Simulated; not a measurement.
# WSi2 with a W vacancy: unfolded bands, part 2 of 3

Aim: the bands of WSi2 with a W vacancy unfolded onto the small cell's zone, to see what the defect does to them. Spin–orbit coupling is left out of the bands throughout.

DFT, r2SCAN, plane-wave PAW, default files, scalar-relativistic.

So far. Step 2 (The host crystal): The run ends at a pressure of -1.18 GPa, with forces up to 0.071 eV/Å.

**4. Unfolding onto the small cell**

The supercell folds the bands of 8 small cells together. Projecting each state on the small cell's wave vectors undoes that and gives the initial-state part of what angle-resolved photoemission maps, without matrix elements.

File input.yaml:

```yaml
crystal:
  lattice:
    - [6.4276, 0.0, 0.0]
    - [0.0, 6.4276, 0.0]
    - [0.0, 0.0, 7.8299]
  atoms:
    - { symbol: W, position: [-0.0003681739, -0.0003681739, 0.0] }
    - { symbol: W, position: [0.5003681739, -0.0003681739, 0.0] }
    - { symbol: W, position: [-0.0003681739, 0.5003681739, 0.0] }
    - { symbol: W, position: [0.25, 0.25, 0.5] }
    - { symbol: W, position: [0.5003681739, 0.5003681739, 0.0] }
    - { symbol: W, position: [0.75, 0.25, 0.5] }
    - { symbol: W, position: [0.25, 0.75, 0.5] }
    - { symbol: Si, position: [-0.0041808534, -0.0041808534, 0.6619049539] }
    - { symbol: Si, position: [0.5041808534, -0.0041808534, 0.6619049539] }
    - { symbol: Si, position: [-0.0041808534, 0.5041808534, 0.6619049539] }
    - { symbol: Si, position: [0.25, 0.25, 0.1678895228] }
    - { symbol: Si, position: [0.5041808534, 0.5041808534, 0.6619049539] }
    - { symbol: Si, position: [0.75, 0.25, 0.166978592] }
    - { symbol: Si, position: [0.25, 0.75, 0.166978592] }
    - { symbol: Si, position: [0.75, 0.75, 0.1635040188] }
    - { symbol: Si, position: [-0.0041808534, -0.0041808534, 0.3380950461] }
    - { symbol: Si, position: [0.5041808534, -0.0041808534, 0.3380950461] }
    - { symbol: Si, position: [-0.0041808534, 0.5041808534, 0.3380950461] }
    - { symbol: Si, position: [0.25, 0.25, 0.8321104772] }
    - { symbol: Si, position: [0.5041808534, 0.5041808534, 0.3380950461] }
    - { symbol: Si, position: [0.75, 0.25, 0.833021408] }
    - { symbol: Si, position: [0.25, 0.75, 0.833021408] }
    - { symbol: Si, position: [0.75, 0.75, 0.8364959812] }
kpoints:
  mp_grid: { grid: [6, 6, 4] }
scf:
  occupations: { method: fermi_dirac, width: 0.05 }
  n_extra_bands: 24
hamiltonian:
  xc: r2scan
  pseudopotentials: { kind: paw }
output:
  forces: true
  stress: true
  dos:
    projected:
      site_lists:
        W1: [0, 1, 2, 4]
        W4: [3]
        W6: [5, 6]
        Si8: [7, 8, 9, 11, 15, 16, 17, 19]
        Si11: [10, 18]
        Si13: [12, 13, 20, 21]
        Si15: [14, 22]
    de: 0.05
    e_range: [-30, 12]
    method: { smearing: { sigma: 0.1, scheme: gaussian } }
  eigenstates:
    kpoints:
      - [0.0, 0.0, 0.0]
      - [0.08333333, 0.08333333, 0.0]
      - [0.16666667, 0.16666667, 0.0]
      - [0.25, 0.25, 0.0]
      - [0.33333333, 0.33333333, 0.0]
      - [0.41666667, 0.41666667, 0.0]
      # [... 32 more points ...]
      - [-0.30706, 0.0, 0.0]
      - [-0.168472, 0.0, 0.0]
    e_range: [-9.0, 4.0]
    unfold: { supercell_matrix: [[0, 2, 2], [2, 0, 2], [1, 1, 0]] }
  write_density: true
  write_potential: true
  elf: true
  volumetric_format: npy
```

The run is started by

```console
$ dft run input.yaml --threads 4 --pin off --max-ram 10240MiB --backend cpu --events-out ev --progress --plain --runs-dir out
```

Numbers of over 12 decimals in the logs are rounded to 6 here.

The log of the run:

```text
[...]
Crystal: 23 atoms, lattice volume = 323.485 Å³
Basis set: ecut = 500 eV, 8249 PW (Γ), exchange–correlation on 192×192×240 points (64 copies of the dense FFT grid, shifted against one another)
Bands: 105, of which v1, the nominal top of the filled ones, is band 81 counted from 1 (80 counted from 0)
Symmetry: 16 space group operations
[...]
k-points: 30 of 144
[...]
SCF iter   1: F=—  HF=-83009.502564 eV  |F-HF|=—  |Δ(HF+E_count)|=         —  Δρ=9.76e-3  dr2=6.70e-1  dr2_τ=5.88e-1  ethr=1.77e-3  ⟨swp⟩=7.1  Hψ=13835  notcnv=0  defer=168
[...]
SCF iter   9: F=-83009.814828 eV  HF=-83009.814828 eV  |F-HF|=3.89e-8  |Δ(HF+E_count)|=   3.61e-9  Δρ=2.74e-6  dr2=7.05e-8  dr2_τ=7.03e-9  ethr=6.17e-11  ⟨swp⟩=23.5  Hψ=26672  notcnv=0
the search or the solves at the SCF's close seem to have found levels that the self-consistency loop had missed (the run counts 1). By its estimate they hold under 1e-12 electrons; where the run keeps them, the occupations were computed again with them
SCF 1 converged in 9 iterations: F = -83009.814828 eV  dr2 = 7.05e-8
[...]
NSCF: frozen V_eff on 40 k-points
SCF converged after 9 iterations
Free energy (F): -83009.814828 eV
[...]
Internal energy: -83009.785406 eV  (E = F + TS)
E sigma→0 (E₀):  -83009.800117 eV
Entropy (-TS):   -0.029422 eV (-1.279 meV/atom)
Fermi energy:    15.176245 eV
[...]
--- Forces (eV/Å), atoms counted from 1 ---
  atom   1  W     -0.03784352    -0.03784352     0.00000000
  atom   2  W      0.03784352    -0.03784352     0.00000000
  atom   3  W     -0.03784352     0.03784352     0.00000000
  atom   4  W      0.00000000     0.00000000     0.00000000
  atom   5  W      0.03784352     0.03784352     0.00000000
  atom   6  W      0.00000000     0.00000000     0.00000000
  atom   7  W      0.00000000    -0.00000000     0.00000000
  atom   8  Si     0.00693753     0.00693753    -0.00543520
  atom   9  Si    -0.00693753     0.00693753    -0.00543520
  atom  10  Si     0.00693753    -0.00693753    -0.00543520
  atom  11  Si     0.00000000     0.00000000     0.00584496
  atom  12  Si    -0.00693753    -0.00693753    -0.00543520
  atom  13  Si     0.00000000     0.00000000    -0.01875610
  atom  14  Si     0.00000000     0.00000000    -0.01875610
  atom  15  Si    -0.00000000     0.00000000    -0.03195916
  atom  16  Si     0.00693753     0.00693753     0.00543520
  atom  17  Si    -0.00693753     0.00693753     0.00543520
  atom  18  Si     0.00693753    -0.00693753     0.00543520
  atom  19  Si     0.00000000     0.00000000    -0.00584496
  atom  20  Si    -0.00693753    -0.00693753     0.00543520
  atom  21  Si     0.00000000     0.00000000     0.01875610
  atom  22  Si    -0.00000000     0.00000000     0.01875610
  atom  23  Si     0.00000000     0.00000000     0.03195916
  max |Σ_I F_I| component: 1.39e-17 eV/Å
--- Stress (GPa, compression-positive) ---
       -3.198378       0.000000       0.000000
        0.000000      -3.198378       0.000000
        0.000000       0.000000      -1.639819
  P = ⅓ Tr σ = -2.6789 GPa (-26.789 kbar)
--- Band table (eV; the first three rows and the last of 30) ---
  k-point 0: bands = [... 77 lower, 14.6914, 14.6925, 14.7196, 14.8806, 14.8806, 16.1073, 17.5627, 17.5627, ... 20 higher]
  k-point 1: bands = [... 77 lower, 14.5270, 14.8192, 14.9526, 15.7288, 15.7288, 16.1074, 17.0571, 17.1353, ... 20 higher]
  k-point 2: bands = [... 77 lower, 14.5051, 14.9563, 15.1324, 15.9552, 16.1072, 16.4622, 16.4622, 16.5149, ... 20 higher]
  k-point 29: bands = [... 77 lower, 13.0116, 13.0431, 14.3631, 14.8589, 14.8589, 15.3075, 15.3601, 17.3960, ... 20 higher]
```

The job ended after 58 s (4 threads of AMD EPYC 7B13 (Zen 3), shared host; peak memory 2.5 GiB; 3.8 min of CPU time).

Numbers from this step:

```
pressure                                       : -2.679 GPa
zero of energy                                 : Fermi level
share of occupied states in no projected shell : 0.018 of the occupied states in the window
DOS at the Fermi level                         : 3.531 states/eV/cell
```

A(k,E), total over k along the path and E. Zero: Fermi level.

Values in eV⁻¹, 12 rows by 16 columns, each cell a mean:
```
1.88 0.62 0.72 0.95 1.47 0.81 0.89 0.63 1.14 0.88 0.69 2.17 0.93 0.30 0.27 1.12
0.34 0.29 0.29 0.62 0.39 0.39 0.26 0.35 0.36 0.61 0.88 0.39 1.18 0.38 0.50 0.79
0.39 0.24 0.18 0.15 0.07 0.48 0.66 0.67 0.27 0.24 0.37 0.42 0.88 0.65 0.69 0.34
0.22 0.21 0.14 0.10 0.07 0.14 0.19 0.28 0.34 0.29 0.26 0.18 0.29 1.30 1.12 0.58
0.42 0.64 0.31 0.30 0.38 0.34 0.30 0.42 0.55 0.64 0.65 0.39 0.66 1.66 1.27 0.68
1.03 1.17 1.27 1.03 0.76 1.14 1.25 1.26 0.72 1.09 1.36 1.02 1.56 0.78 0.79 1.13
1.48 0.74 0.94 0.97 0.70 1.01 1.10 0.73 0.75 0.54 0.88 1.66 1.02 0.61 0.56 0.77
0.72 1.00 0.31 0.43 0.64 0.32 0.46 0.61 0.28 0.63 0.57 0.54 0.25 0.39 0.42 0.12
0.12 0.75 1.26 0.84 1.02 0.22 0.49 0.80 1.31 0.89 0.53 0.10 0.07 0.05 0.32 0.06
0.52 0.73 1.11 1.33 1.21 1.77 0.91 0.43 0.23 0.24 0.37 0.36 0.07 0.04 0.12 0.23
0.35 0.10 0.11 0.46 0.70 0.66 0.50 0.06 0.05 0.32 0.55 0.51 0.18 0.02 0.05 0.47
0.04 0.03 0.04 0.07 0.07 0.07 0.45 0.12 0.03 0.35 0.05 0.05 0.36 0.01 0.02 0.21
```
Columns: k along the path (Å⁻¹) from 0 to 5.43 (not evenly spaced); rows upwards: E (eV) from -8.7 to 3.7.

Peaks of A(k,E) at the labelled points: for each region the eleven nearest the zero at most, each over 6 % of that point's highest, less those above the energy where the solved bands run out; weight and spread sum the levels within three half widths or 0.3 eV, so near peaks share levels. Peaks of the spectral function, the first 40 of 46 rows:

```
point  weight on  E (eV)  A (1/eV)  weight near the peak  rms spread of levels (eV)
    Γ      total   -6.78     1.242                 0.984                      0.193
    Γ      total    -3.4     2.442                 1.856                      0.174
    Γ      total    -2.6     2.167                 1.511                      0.168
    Γ      total   -1.64     1.091                 0.781                      0.156
    Γ      total   -0.88     0.454                 0.212                      0.091
    Γ      total    0.94     0.871                 0.507                          0
    Γ      total    2.42      0.44                 0.147                      0.046
    Γ      total    3.64     5.508                 4.131                      0.131
    X      total   -6.84     1.709                 1.004                      0.045
    X      total   -5.96     1.825                 0.995                      0.034
    X      total   -5.28     1.941                 1.481                      0.198
    X      total   -4.86     1.417                  1.93                      0.289
    X      total   -2.98     1.331                 0.824                      0.096
    X      total   -1.56     1.733                  1.16                      0.122
    X      total     2.4     0.502                 0.239                      0.104
    X      total    3.48     2.822                  2.56                      0.191
    P      total    -6.5     3.551                 2.877                      0.113
    P      total    -2.8     1.826                 2.576                      0.289
    P      total   -2.22     2.712                 2.214                      0.244
    P      total   -1.26     0.495                 0.391                      0.307
    P      total   -0.68     0.392                  0.36                      0.278
    P      total    0.78      0.89                 0.849                      0.273
    P      total    1.32     0.696                 0.849                      0.273
    P      total    3.46     1.514                 1.258                      0.191
    N      total   -5.42     1.336                 1.184                      0.254
    N      total   -4.82     1.826                 1.467                      0.223
    N      total   -2.64     1.766                 1.454                      0.146
    N      total   -1.18      0.67                 0.608                      0.268
    N      total   -0.16     0.701                  0.56                       0.22
    N      total     1.3      0.45                  0.25                      0.067
    N      total    3.32     2.139                 1.907                      0.206
    M      total    -3.6     1.168                 0.739                      0.089
    M      total   -2.74     0.879                  0.55                      0.204
    M      total   -1.58     0.777                 0.851                       0.31
    M      total   -0.44      4.46                  3.38                       0.13
    M      total    0.92     0.926                 0.492                          0
    M      total    2.38     0.616                 0.352                       0.02
    S      total   -7.68     1.514                 0.955                      0.055
    S      total   -2.58     2.179                 1.826                      0.206
    S      total   -1.78     1.077                 0.791                      0.264
```

The DOS has structure finer than the step of the table below, so its rows give means over 1 eV, whole bins alone (the curve runs from -16.1 to 3.62 eV). Peaks (eV: height): total -6.1: 10.3, -2.3: 31.0, 1.5: 9.14, 2.8: 16.5; Si 3p -9.3: 2.64, -6.1: 6.89, -2.3: 12.7, 3.3: 4.79; W 5d -2.3: 15.8, 2.8: 7.61; Si 3s -10.4: 2.96, -10.0: 3.37, -9.3: 4.10, 2.8: 2.49; W 6s -13.7: 0.561, -13.2: 0.614, -12.4: 0.615, -4.0: 0.638.

* holds the states left over by the projection beside any projected weight of its own. DOS against E, zero at the Fermi level; means over each step; values in states/eV/cell:

| E (eV) | total | Si 3p | W 5d | Si 3s | W 6s | W 6p* |
| --- | --- | --- | --- | --- | --- | --- |
| -15 | 0.00126 | 0 | 0 | 7.3e-4 | 5.1e-4 | 0 |
| -14 | 0.997 | 0.117 | 0.00413 | 0.547 | 0.323 | 0.00347 |
| -13 | 2.24 | 0.538 | 0.0334 | 1.17 | 0.479 | 0.0201 |
| -12 | 3.42 | 1.08 | 0.133 | 1.74 | 0.408 | 0.0527 |
| -11 | 4.02 | 1.41 | 0.329 | 1.92 | 0.285 | 0.0719 |
| -10 | 6.09 | 1.94 | 0.961 | 2.82 | 0.267 | 0.102 |
| -9 | 6.63 | 2.14 | 1.30 | 2.90 | 0.169 | 0.112 |
| -8 | 4.58 | 1.72 | 1.09 | 1.60 | 0.114 | 0.0595 |
| -7 | 5.54 | 2.83 | 1.34 | 1.01 | 0.294 | 0.0639 |
| -6 | 8.65 | 5.61 | 2.05 | 0.521 | 0.338 | 0.134 |
| -5 | 6.14 | 3.25 | 1.66 | 0.864 | 0.243 | 0.127 |
| -4 | 10.2 | 4.04 | 4.08 | 1.29 | 0.476 | 0.276 |
| -3 | 15.6 | 5.85 | 7.79 | 1.19 | 0.280 | 0.475 |
| -2 | 21.0 | 8.64 | 10.6 | 0.893 | 0.105 | 0.779 |
| -1 | 8.30 | 2.51 | 5.08 | 0.351 | 0.0483 | 0.318 |
| 0 | 4.60 | 1.33 | 2.53 | 0.497 | 0.0378 | 0.207 |
| 1 | 5.43 | 1.98 | 2.33 | 0.762 | 0.0827 | 0.274 |
| 2 | 9.35 | 2.94 | 4.05 | 1.41 | 0.295 | 0.658 |
| 3 | 15.4 | 4.16 | 6.82 | 2.17 | 0.846 | 1.38 |

This run's widths, added to any smearing of the DOS itself: Gaussian 0.6 eV, Lorentzian 0.1 eV plus 0.03 an eV of depth. Intensity against binding energy, zero at the Fermi level; values in % of the maximum within 13 eV:

| binding energy (eV) | 21.2 eV | 100 eV | 400 eV | 1486.7 eV | 9251.7 eV |
| --- | --- | --- | --- | --- | --- |
| -1 | 0.912 | 0.941 | 0.990 | 0.948 | 0.968 |
| 0 | 14.3 | 12.3 | 12.7 | 14.5 | 14.7 |
| 1 | 43.1 | 37.5 | 37.3 | 42.6 | 42.8 |
| 2 | 82.7 | 84.0 | 83.9 | 82.6 | 82.3 |
| 3 | 62.0 | 63.9 | 66.2 | 63.7 | 65.0 |
| 4 | 33.8 | 41.7 | 45.9 | 37.4 | 39.9 |
| 5 | 16.4 | 27.5 | 30.4 | 19.2 | 20.3 |
| 6 | 17.7 | 33.6 | 35.3 | 20.1 | 20.9 |
| 7 | 12.7 | 24.2 | 28.2 | 16.3 | 17.7 |
| 8 | 10.6 | 21.8 | 28.4 | 15.8 | 17.0 |
| 9 | 11.3 | 27.1 | 37.6 | 19.4 | 21.3 |
| 10 | 8.78 | 25.2 | 36.0 | 17.3 | 19.7 |
| 11 | 3.33 | 17.4 | 25.6 | 10.7 | 13.1 |
| 12 | - | 13.3 | 20.3 | 7.91 | 10.7 |
| 13 | - | 8.45 | 13.6 | 5.31 | 8.28 |
| 14 | - | 3.85 | 6.57 | 2.68 | 4.62 |
| 15 | - | 0.877 | 1.39 | 0.605 | 0.918 |
| 16 | - | 0.429 | 0.635 | 0.294 | 0.398 |

Maxima picked by a test of local sharpness, so broad peaks and shoulders can be missing; peaks within 0.45 eV of a curve's cut are left out. Valence peaks, by row:

```
photon energy (eV)  binding energy (eV)  height (% of the maximum within 13 eV)  main shell  its share (%)
              21.2                  5.9                                   17.79        W 5d          90.54
              21.2                 2.35                                     100        W 5d           96.6
               100                 9.35                                   28.37       Si 3s          50.31
               100                 5.95                                   33.68       Si 3p          61.98
               100                 2.35                                     100        W 5d          56.43
               400                  9.4                                   39.96       Si 3s          65.82
               400                 5.95                                   35.36       Si 3p           56.3
               400                 2.35                                     100        W 5d          53.11
              1487                 9.35                                   20.45       Si 3s          48.26
              1487                  5.9                                    20.2        W 5d           75.7
              1487                 2.35                                     100        W 5d          91.68
              9252                  9.4                                   22.63       Si 3s          49.88
              9252                 5.95                                   20.93        W 5d          73.33
              9252                  2.4                                     100        W 5d          92.05
```

The intensity has structure finer than the step of the table below, so its rows give means over 1 eV, whole bins alone (the curve runs from -16.1 to 1.43 eV). Peaks (eV: height): W L-beta5 -2.5: 100.0; Si K-beta -6.0: 57.9, -2.4: 99.7; Si K-beta, E along x -6.0: 57.4, -2.3: 101; Si K-beta, E along y -6.0: 57.4, -2.3: 101; Si K-beta, E along z -5.9: 59.1, -2.4: 98.0.

Shapes are the site's partial DOS without matrix elements, which overweights lines from ligand s bands. Table of intensity by emission energy less the core level's binding energy, zero at the Fermi level; means over each step; values in % of the unpolarised maximum:

```
emission energy less the core level's binding energy (eV)  W L-beta5  Si K-beta  Si K-beta, E along x  Si K-beta, E along y  Si K-beta, E along z  Si L2,3
                                                      -15       7.95       1.34                  1.32                  1.32                  1.37     3.18
                                                      -14       9.92       3.19                  3.19                  3.19                  3.18     17.9
                                                      -13       12.7       7.42                  7.49                  7.49                  7.28     36.8
                                                      -12       16.4       12.7                  13.0                  13.0                  12.0     53.0
                                                      -11       21.2       17.4                  18.1                  18.1                  16.0     63.5
                                                      -10       26.9       22.2                  20.6                  20.6                  25.5     86.4
                                                       -9       33.1       24.6                  20.0                  20.0                  34.0     86.0
                                                       -8       39.9       25.2                  21.2                  21.2                  33.1     54.0
                                                       -7       47.9       36.9                  33.5                  33.5                  43.7     33.3
                                                       -6       58.1       55.0                  54.0                  54.0                  57.0     20.0
                                                       -5       70.9       45.1                  44.6                  44.6                  46.2     28.4
                                                       -4       85.7       48.5                  50.9                  50.9                  43.6     40.8
                                                       -3       97.3       70.1                  70.5                  70.5                  69.3     38.6
                                                       -2       97.7       84.2                  86.8                  86.8                  79.1     29.3
                                                       -1       84.7       36.4                  37.7                  37.7                  33.8     12.5
                                                        0       64.8       12.2                  11.5                  11.5                  12.8     7.45
```

Sums over each group's atoms; left-over states aren't shared out by site. Site centres, by row:

| group | element | shell | occupied states | centre of occupied part (eV) | centre up to the window's top (eV) |
| --- | --- | --- | --- | --- | --- |
| W1 | W | 6s | 2.192 | -8.409 | -4.915 |
| W1 | W | 5d | 21.67 | -3.534 | -1.763 |
| W4 | W | 6s | 0.5415 | -8.365 | -5.19 |
| W4 | W | 5d | 5.446 | -3.379 | -1.732 |
| W6 | W | 6s | 1.111 | -8.351 | -5.179 |
| W6 | W | 5d | 11 | -3.385 | -1.903 |
| Si8 | Si | 3s | 9.541 | -8.265 | -6.018 |
| Si8 | Si | 3p | 21.05 | -4.979 | -3.449 |
| Si11 | Si | 3s | 2.32 | -8.529 | -5.812 |
| Si11 | Si | 3p | 5.335 | -5.09 | -3.808 |
| Si13 | Si | 3s | 4.706 | -8.358 | -6.247 |
| Si13 | Si | 3p | 10.5 | -5.229 | -3.741 |
| Si15 | Si | 3s | 2.468 | -7.954 | -6.136 |
| Si15 | Si | 3p | 5.406 | -4.934 | -3.577 |

Window up to 3.6 eV. Shell moments, by row:

```
element  shell  occupied states an atom  centre of occupied part (eV)  rms width of occupied part (eV)  centre up to the window's top (eV)  rms width up to the window's top (eV)
     Si     3s                     1.19                         -8.28                            3.473                              -6.062                                  5.323
     Si     3p                    2.643                        -5.049                             3.15                              -3.581                                  4.084
      W     6s                   0.5492                        -8.386                            3.896                              -5.027                                  6.118
      W    6p*                   0.3868                        -3.904                            3.067                             -0.5698                                  3.953
      W     5d                    5.446                        -3.469                            2.519                              -1.797                                  3.426
```

(Part 2 of 3 ends here.)

[Logs are printed without paths, hosts, clocks, repeated set-up lines and the standing remarks that a program may print on its own settings, such as how far it seeks lower states.]

[Hosts, paths, dates, database ids (printed as entryN), source tags and the programs' standing remarks are cut or masked in the printed files.]

[Maps of the electrostatic potential energy from the program leave out the sawtooth potential of an applied field or a dipole correction, so their vacuum need not be flat; work functions include it.]
